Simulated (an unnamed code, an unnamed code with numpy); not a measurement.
# Electron–phonon renormalisation of the gap of GaP, part 2 of 2

Aim: by how much do lattice vibrations shift the gap of GaP at 0 K and on heating?

unnamed code; DFT LDA, scalar-relativistic, plane waves, PAW.

So far, gap on the ground-state mesh (eV): step 2 (run at the given cell) 1.49; step 3 (curvature at the band edges) 1.49; step 6 (frozen phonon, amplitude 0.21931 amu½ Å) 1.29; step 9 (phonons, k-mesh 8×8×8, q mesh 2×2×2) 1.49. Also highest frequency (cm⁻¹): step 9 381.

### Step 12. Displaced supercell, sign -1

The mirror configuration, which cancels the odd orders.

input.yaml reads:

```yaml
crystal:
  lattice:
    - [0.0, 5.4505, 5.4505]
    - [5.4505, 0.0, 5.4505]
    - [5.4505, 5.4505, 0.0]
  atoms:
    - { symbol: Ga, position: [0.0045037447, -0.0057272245, -0.0002152097] }
    - { symbol: Ga, position: [0.4937963014, 0.004892122, -0.0015606498] }
    - { symbol: Ga, position: [-0.0012633879, 0.4947614034, -0.003277485] }
    - { symbol: Ga, position: [0.5066990289, 0.4916468355, 0.0053636534] }
    - { symbol: Ga, position: [-0.0047962451, 0.0037047978, 0.5025703767] }
    - { symbol: Ga, position: [0.5101427766, -0.0038862641, 0.4937913543] }
    - { symbol: Ga, position: [0.0001379785, 0.5014662002, 0.5104561455] }
    - { symbol: Ga, position: [0.4994883166, 0.5043256924, 0.4959123568] }
    - { symbol: P, position: [0.3779391964, 0.3733649262, 0.3716677563] }
    - { symbol: P, position: [0.8817305934, 0.3850716096, 0.3729015296] }
    - { symbol: P, position: [0.3702412659, 0.8871563064, 0.3696276817] }
    - { symbol: P, position: [0.8877494627, 0.8751637919, 0.3661858558] }
    - { symbol: P, position: [0.3599472601, 0.3903203119, 0.8721119836] }
    - { symbol: P, position: [0.8623696117, 0.3680350597, 0.8849798608] }
    - { symbol: P, position: [0.3844452542, 0.8699575697, 0.8752166863] }
    - { symbol: P, position: [0.8559741928, 0.870776527, 0.8804642816] }
kpoints:
  mp_grid: { grid: [3, 3, 3] }
hamiltonian:
  xc: lda
scf:
  occupations: { method: gaussian, width: 0.01 }
  n_extra_bands: 8
output:
  stress: true
  eigenvalues: true
  eigenstates:
    kpoints:
      - [0.0, 0.0, 0.0]
      - [0.0, 0.853216974, 0.853216974]
      - [0.853216974, 0.0, 0.853216974]
      - [0.853216974, 0.853216974, 0.0]
```

Launch:

```bash
$ dft run input.yaml --threads 4 --pin off --max-ram 16384MiB --backend cpu --events-out ev --progress --plain --runs-dir out
```

The job ended after 17 s (4 threads of Arm Neoverse V2, shared host; peak memory 0.91 GiB; 67 s of CPU time).

This step gave:

| Property | Result |
| --- | --- |
| free energy | -35469.5512 eV |
| pressure | -2.544 GPa |
| energy per atom | -2216.8470 eV |

The run ends at a pressure of -2.54 GPa.

### Step 13. The gap's renormalisation, supercell 2×2×2, supercell k mesh 3×3×3

Each thermal configuration displaces all atoms of the supercell along all modes at once, with r.m.s. amplitudes and random signs, and is paired with its mirror image. A pair's edges are averaged and taken against the cell at rest. The pairs give the spread. Only the first pair of displaced runs is shown.

This step: DFT LDA, scalar-relativistic, plane waves, PAW (unnamed code with numpy post-processing).

Numbers from this step:

- gap at rest: 1.433 eV
- modes left out: 0
- atoms: 16
- zero point renormalisation: -42.9 meV
- Fröhlich term left out: -14.5 meV at 0 K: isotropic Froehlich term of the waves longer than the supercell, not in the shifts above

Fixed cell; edges from the mean electrostatic potential; means over the degenerate sets; no Froehlich term for waves longer than the supercell; rows above 0 K are left out, by a rule for cells under 30 atoms. Renormalisation, by row:

| T (K) | pairs of lines | gap shift (meV) | standard error (meV) | valence edge (meV) | conduction edge (meV) | potential energy (meV/atom) | harmonic value (meV/atom) | pressure change (GPa) |
| --- | --- | --- | --- | --- | --- | --- | --- | --- |
| 0 | 6 | -42.9 | 1.9 | 7.3 | -35.7 | 21.81 | 21.87 | 0.22 |

### Step 14. Phonons, k-mesh 9×9×9, q mesh 3×3×3

This step: DFT LDA, scalar-relativistic, plane waves, PAW (unnamed code).

System of this step: GaP. The structure is cubic, space group F-43m (No. 216). The conventional cell has a = 5.451 Å, b = 5.451 Å, c = 5.451 Å, α = 90.00°, β = 90.00°, γ = 90.00°. Nearest to Ga lie 4 P at 2.36 Å. Nearest to P lie 4 Ga at 2.36 Å. Farther neighbours are not listed.

input.yaml reads:

```yaml
crystal:
  lattice:
    - [0.0, 2.72525, 2.72525]
    - [2.72525, 0.0, 2.72525]
    - [2.72525, 2.72525, 0.0]
  atoms:
    - { symbol: Ga, position: [0.0, 0.0, 0.0] }
    - { symbol: P, position: [0.75, 0.75, 0.75] }
kpoints:
  mp_grid: { grid: [9, 9, 9] }
hamiltonian:
  xc: lda
scf:
  occupations: { method: fixed }
output:
  eigenvalues: true
phonons:
  method: dfpt
  qmesh: [3, 3, 3]
  temperatures: { t_max: 1000, t_step: 50 }
  qpath:
    path:
      - [[0.0, 0.0, 0.0], [-0.5, -0.5, 0.0], [-0.375, -0.375, 0.25]]
      - [[-0.375, 0.0, 0.375], [0.0, 0.0, 0.0], [0.0, 0.0, 0.5], [-0.5, -0.25, 0.25], [-0.5, -0.5, 0.0]]
    npoints: 10
```

The job ended after 44 s (4 threads; peak memory 0.91 GiB; 2.8 min of CPU time).

### Step 15. Reference at rest, 54 atoms

System of this step: GaP. The cell holds 54 atoms: 27 Ga and 27 P. Cell: a = 11.562 Å, b = 11.562 Å, c = 11.562 Å, α = 60.0°, β = 60.0°, γ = 60.0°. It derives from GaP, repeated 3×3×3.

input.yaml reads:

```yaml
crystal:
  lattice:
    - [0.0, 8.17575, 8.17575]
    - [8.17575, 0.0, 8.17575]
    - [8.17575, 8.17575, 0.0]
  atoms:
    - { symbol: Ga, position: [0.0, 0.0, 0.0] }
    - { symbol: Ga, position: [0.3333333333, 0.0, 0.0] }
    - { symbol: Ga, position: [0.6666666667, 0.0, 0.0] }
    - { symbol: Ga, position: [0.0, 0.3333333333, 0.0] }
    - { symbol: Ga, position: [0.3333333333, 0.3333333333, 0.0] }
    - { symbol: Ga, position: [0.6666666667, 0.3333333333, 0.0] }
    - { symbol: Ga, position: [0.0, 0.6666666667, 0.0] }
    - { symbol: Ga, position: [0.3333333333, 0.6666666667, 0.0] }
[... 42 atom lines left out ...]
    - { symbol: P, position: [0.9166666667, 0.5833333333, 0.9166666667] }
    - { symbol: P, position: [0.25, 0.9166666667, 0.9166666667] }
    - { symbol: P, position: [0.5833333333, 0.9166666667, 0.9166666667] }
    - { symbol: P, position: [0.9166666667, 0.9166666667, 0.9166666667] }
kpoints:
  mp_grid: { grid: [2, 2, 2] }
hamiltonian:
  xc: lda
scf:
  occupations: { method: gaussian, width: 0.01 }
  n_extra_bands: 13
output:
  stress: true
  eigenvalues: true
  eigenstates:
    kpoints:
      - [0.0, 0.0, 0.0]
      - [0.0, 0.279825461, 0.279825461]
      - [0.279825461, 0.0, 0.279825461]
      - [0.279825461, 0.279825461, 0.0]
```

Run time: 86 s. Hardware: 4 threads; peak memory 6.8 GiB.

The run ends at a pressure of -2.73 GPa.

### Step 16. The gap's renormalisation, supercell 3×3×3, supercell k mesh 2×2×2

This step: DFT LDA, scalar-relativistic, plane waves, PAW (unnamed code with numpy post-processing).

Numbers from this step:

| Quantity | Value |
| --- | --- |
| atoms | 54 |
| zero point renormalisation | -43.8 meV |
| Fröhlich term left out | -13.8 meV at 0 K: isotropic Froehlich term of the waves longer than the supercell, not in the shifts above |

Fixed cell; edges from the mean electrostatic potential; means over the degenerate sets; no Froehlich term for waves longer than the supercell. Renormalisation, by row:

| T (K) | pairs of lines | gap shift (meV) | standard error (meV) | valence edge (meV) | conduction edge (meV) | potential energy (meV/atom) | harmonic value (meV/atom) | pressure change (GPa) |
| --- | --- | --- | --- | --- | --- | --- | --- | --- |
| 0 | 4 | -43.8 | 1 | 17.4 | -26.4 | 22.36 | 22.35 | 0.27 |
| 300 | 4 | -84.5 | 1.4 | 28 | -56.5 | 42.94 | 43.16 | 0.32 |
| 600 | 4 | -155.4 | 2.1 | 49.3 | -106.1 | 77.91 | 78.75 | 0.55 |

### Step 17. Another volume, V/V0 0.985

A slightly different volume, for the modes' and the gap's change with it.

This step: DFT LDA, scalar-relativistic, plane waves, PAW (unnamed code).

System of this step: GaP. Symmetry: F-43m, No. 216, cubic system. The conventional cell has a = 5.423 Å, b = 5.423 Å, c = 5.423 Å, α = 90.00°, β = 90.00°, γ = 90.00°. Nearest to Ga lie 4 P at 2.35 Å. P has 4 Ga at 2.35 Å nearest. Farther neighbours are not listed.

input.yaml reads:

```yaml
crystal:
  lattice:
    - [0.0, 2.7115550452, 2.7115550452]
    - [2.7115550452, 0.0, 2.7115550452]
    - [2.7115550452, 2.7115550452, 0.0]
  atoms:
    - { symbol: Ga, position: [0.0, 0.0, 0.0] }
    - { symbol: P, position: [0.75, 0.75, 0.75] }
kpoints:
  mp_grid: { grid: [9, 9, 9] }
hamiltonian:
  xc: lda
scf:
  occupations: { method: fixed }
output:
  forces: true
  stress: true
  eigenvalues: true
```

Run time: 0.61 s. Hardware: 4 threads; peak memory 0.3 GiB.

This step gave:

| Item | Value |
| --- | --- |
| free energy | -4433.7638 eV |
| pressure | -1.533 GPa |
| energy per atom | -2216.8819 eV |
| volume per atom | 19.94 Å³/atom |
| gap on the ground-state mesh | 1.419 eV |
| direct gap on the ground-state mesh | 1.734 eV |

The run ends at a pressure of -1.53 GPa.

### Step 18. Band edges at this volume, V/V0 0.985

input.yaml, the sections that differ from step 17:

```yaml
scf:
  occupations: { method: gaussian, width: 0.01 }
  n_extra_bands: 8
output:
  eigenvalues: true
  eigenstates: { kpoints: [[0.0, 0.0, 0.0], [0.0, 0.426608487, 0.426608487]] }
checkpoint:
  read: start.run
  write: ck
  compress: false
  write_wavefunctions: false
  write_every: 100000
# crystal, kpoints, hamiltonian: as in step 17
```

The job ended after 0.76 s (4 threads; peak memory 0.3 GiB; 2.4 s of CPU time).

From the run's Fermi level; bands 1 to 9 are filled. Levels at the listed points:

| k1 | k2 | k3 | band 7 (eV) | band 8 (eV) | band 9 (eV) | band 10 (eV) | band 11 (eV) | band 12 (eV) |
| --- | --- | --- | --- | --- | --- | --- | --- | --- |
| 0 | 0 | 0 | -0.7094 | -0.7094 | -0.7094 | 1.025 | 3.074 | 3.074 |
| 0 | 0.4266 | 0.4266 | -7.161 | -3.378 | -3.378 | 0.7043 | 1.255 | 9.068 |

### Step 19. Phonons, k-mesh 9×9×9, q mesh 3×3×3 (run 2)

input.yaml, the sections that differ from step 18:

```yaml
scf:
  occupations: { method: fixed }
output:
  eigenvalues: true
phonons:
  method: dfpt
  qmesh: [3, 3, 3]
  temperatures: { t_max: 1000, t_step: 50 }
  qpath:
    path:
      - [[0.0, 0.0, 0.0], [-0.5, -0.5, 0.0], [-0.375, -0.375, 0.25]]
      - [[-0.375, 0.0, 0.375], [0.0, 0.0, 0.0], [0.0, 0.0, 0.5], [-0.5, -0.25, 0.25], [-0.5, -0.5, 0.0]]
    npoints: 10
# crystal, kpoints, hamiltonian: as in step 18
# checkpoint: removed
```

Run time: 42 s. Hardware: 4 threads; peak memory 0.85 GiB; 2.6 min of CPU time.

LO-TO term included. The phonon branches at the labelled points (cm⁻¹):

| point | branch 1 | branch 2 | branch 3 | branch 4 | branch 5 | branch 6 |
| --- | --- | --- | --- | --- | --- | --- |
| Γ | 0 | 0 | 0 | 357 | 357 | 388 |
| halfway | 90 | 90 | 164 | 353 | 353 | 378 |
| X | 99 | 99 | 243 | 352 | 352 | 363 |
| halfway | 101 | 111 | 237 | 342 | 351 | 372 |
| U | 103 | 133 | 222 | 331 | 351 | 381 |
| jump to K | 103 | 133 | 222 | 331 | 351 | 381 |
| halfway | 76 | 108 | 168 | 353 | 354 | 374 |
| Γ | 0 | 0 | 0 | 357 | 357 | 388 |
| halfway | 65 | 65 | 160 | 354 | 354 | 377 |
| L | 82 | 82 | 227 | 354 | 354 | 363 |
| halfway | 100 | 127 | 214 | 334 | 352 | 379 |
| W | 118 | 131 | 218 | 326 | 354 | 382 |
| halfway | 109 | 114 | 232 | 336 | 353 | 376 |
| X | 99 | 99 | 243 | 352 | 352 | 363 |

The highest branch reaches 388 cm⁻¹ on this path, at Γ. No branch goes imaginary on this path.

### Step 20. Another volume, V/V0 1.015

The cell differs from the one that the last finished run ended in (a 3.835 → 3.873 Å, b 3.835 → 3.873 Å, c 3.835 → 3.873 Å).

input.yaml, the sections that differ from step 19:

```yaml
crystal:
  lattice:
    - [0.0, 2.7388086809, 2.7388086809]
    - [2.7388086809, 0.0, 2.7388086809]
    - [2.7388086809, 2.7388086809, 0.0]
  atoms:
    - { symbol: Ga, position: [0.0, 0.0, 0.0] }
    - { symbol: P, position: [0.75, 0.75, 0.75] }
output:
  forces: true
  stress: true
  eigenvalues: true
# kpoints, hamiltonian, scf: as in step 19
# phonons: removed
```

It took 0.6 s on 4 threads; peak memory 0.3 GiB.

This step gave:

- free energy: -4433.7431 eV
- pressure: -3.862 GPa
- energy per atom: -2216.8716 eV
- volume per atom: 20.54 Å³/atom
- gap on the ground-state mesh: 1.470 eV
- direct gap on the ground-state mesh: 1.487 eV

Between step 17 and this run (V/V0 1.015) the value for the gap on the ground-state mesh moves from 1.42 eV to 1.47 eV.

### Step 21. Band edges at this volume, V/V0 1.015

input.yaml, the sections that differ from step 20:

```yaml
scf:
  occupations: { method: gaussian, width: 0.01 }
  n_extra_bands: 8
output:
  eigenvalues: true
  eigenstates: { kpoints: [[0.0, 0.0, 0.0], [0.0, 0.426608487, 0.426608487]] }
checkpoint:
  read: start.run
  write: ck
  compress: false
  write_wavefunctions: false
  write_every: 100000
# crystal, kpoints, hamiltonian: as in step 20
```

Elapsed: 0.77 s, on 4 threads; peak memory 0.31 GiB.

### Step 22. Phonons, k-mesh 9×9×9, q mesh 3×3×3 (run 3)

input.yaml, the sections that differ from step 21:

```yaml
scf:
  occupations: { method: fixed }
output:
  eigenvalues: true
phonons:
  method: dfpt
  qmesh: [3, 3, 3]
  temperatures: { t_max: 1000, t_step: 50 }
  qpath:
    path:
      - [[0.0, 0.0, 0.0], [-0.5, -0.5, 0.0], [-0.375, -0.375, 0.25]]
      - [[-0.375, 0.0, 0.375], [0.0, 0.0, 0.0], [0.0, 0.0, 0.5], [-0.5, -0.25, 0.25], [-0.5, -0.5, 0.0]]
    npoints: 10
# crystal, kpoints, hamiltonian: as in step 21
# checkpoint: removed
```

Elapsed: 44 s, on 4 threads; peak memory 0.92 GiB.

LO-TO term included. The phonon branches at the labelled points (cm⁻¹):

| point | branch 1 | branch 2 | branch 3 | branch 4 | branch 5 | branch 6 |
| --- | --- | --- | --- | --- | --- | --- |
| Γ | 0 | 0 | 0 | 344 | 344 | 376 |
| halfway | 90 | 90 | 158 | 338 | 338 | 366 |
| X | 101 | 101 | 236 | 336 | 336 | 350 |
| halfway | 102 | 111 | 230 | 328 | 336 | 358 |
| U | 105 | 132 | 216 | 318 | 335 | 366 |
| jump to K | 105 | 132 | 216 | 318 | 335 | 366 |
| halfway | 77 | 106 | 163 | 339 | 341 | 360 |
| Γ | 0 | 0 | 0 | 344 | 344 | 376 |
| halfway | 66 | 66 | 155 | 341 | 341 | 365 |
| L | 83 | 83 | 221 | 339 | 339 | 349 |
| halfway | 101 | 126 | 208 | 321 | 337 | 364 |
| W | 117 | 132 | 211 | 314 | 339 | 366 |
| halfway | 109 | 115 | 225 | 323 | 337 | 361 |
| X | 101 | 101 | 236 | 336 | 336 | 350 |

The highest branch reaches 376 cm⁻¹ on this path, at Γ. No branch goes imaginary on this path.

### Step 23. Thermal expansion and the gap

Mode Grüneisen parameters and the bulk modulus give the expansion, and the volume potential turns it into a shift of the gap.

This step: DFT LDA, scalar-relativistic, plane waves, PAW (unnamed code with numpy post-processing).

Numbers from this step:

```
bulk modulus                            : 77.6 GPa
mean Grüneisen                          : 0.804
volume deformation potential of the gap : 1.645 eV
```

Modes matched by rank; isotropic. Lattice part, by row:

| T (K) | dV/V from the static cell (%) | volume expansion (1e-6/K) | gap shift (meV) |
| --- | --- | --- | --- |
| 0 | 0.506 | - | 8.3 |
| 100 | 0.514 | 4.35 | 8.5 |
| 200 | 0.609 | 13.5 | 10 |
| 300 | 0.765 | 17.2 | 12.6 |
| 400 | 0.947 | 18.8 | 15.6 |
| 600 | 1.338 | 20.1 | 22 |
| 800 | 1.745 | 20.6 | 28.7 |

### Step 24. Outcome

```yaml
zero_point_shift_from_zone_centre_modes_alone: -28 meV
gap_shift_at_0_k_2x2x2_cells_16_atoms: -43 meV ± 2
gap_shift_at_0_k_3x3x3_cells_54_atoms: -44 meV ± 1
gap_shift_at_300_k_3x3x3_cells_54_atoms: -84 meV ± 1
gap_shift_at_600_k_3x3x3_cells_54_atoms: -155 meV ± 2
shift_by_zero_point_expansion: 8 meV
further_shift_by_expansion_from_0_to_300_k: 4 meV
```

Zero-point motion shifts the gap of GaP by about -44 meV in a supercell of 54 atoms. From 0 to 600 K the vibrations narrow the gap by 112 meV at fixed cell. The zero-point shift moves from -43 to -44 meV between the smallest and the largest supercell, so size matters no more than the noise here. The crystal is polar: long-wave LO modes that the supercell lacks would add about -14 meV at 0 K by a Fröhlich model. The method is adiabatic and samples the harmonic distribution with a few configurations. The expansion comes from force constants on a 3×3×3 mesh. Among zone-centre modes the one at 350 cm⁻¹ moves the gap most. Zone-centre modes alone weigh one wavevector as if it stood for the whole zone. Spin–orbit coupling is left out, which can shift and split bands of the heavier elements. The cell is held at the given size, where this functional leaves a pressure of -2.7 GPa; gaps, masses and elastic constants belong to that cell.

Comparison with the measured values:

| quantity | measured | LDA, the unnamed code with numpy | LDA |
| --- | --- | --- | --- |
| bulk modulus (GPa) | 87.5 | 78 (-11.3 %) | - |
| Raman mode, TO at Gamma (cm⁻¹) | 367.3 | - | 350 (-4.6 %) |
| infrared mode, TO at Gamma (cm⁻¹) | 366.3 | - | 350 (-4.3 %) |

Measured values from arxiv:1709.06667 (2017) and arxiv:2105.06662 (2021).

**Verdict.** The bulk modulus is off by -11.3 %: fair agreement. The Raman mode is off by -4.6 %: fair agreement. The infrared mode is off by -4.3 %: fair agreement. The grades are ours: good and fair within 5 and 12 % for the bulk modulus, 3 and 7 % for the Raman mode and 3 and 7 % for the infrared mode. For bulk modulus, Raman mode and infrared mode the calculation has a static lattice, without zero-point motion or thermal motion (measured at up to 300 K). No cell relaxation is part of this session.

[Launcher and loader lines and one remark on files are left out of these logs.]

[Logs are printed without paths, hosts, clocks, repeated set-up lines and the standing remarks that a program may print on its own settings, such as how far it seeks lower states.]

[Hosts, paths, dates, database ids (printed as entryN), source tags and the programs' standing remarks are cut or masked in the printed files.]
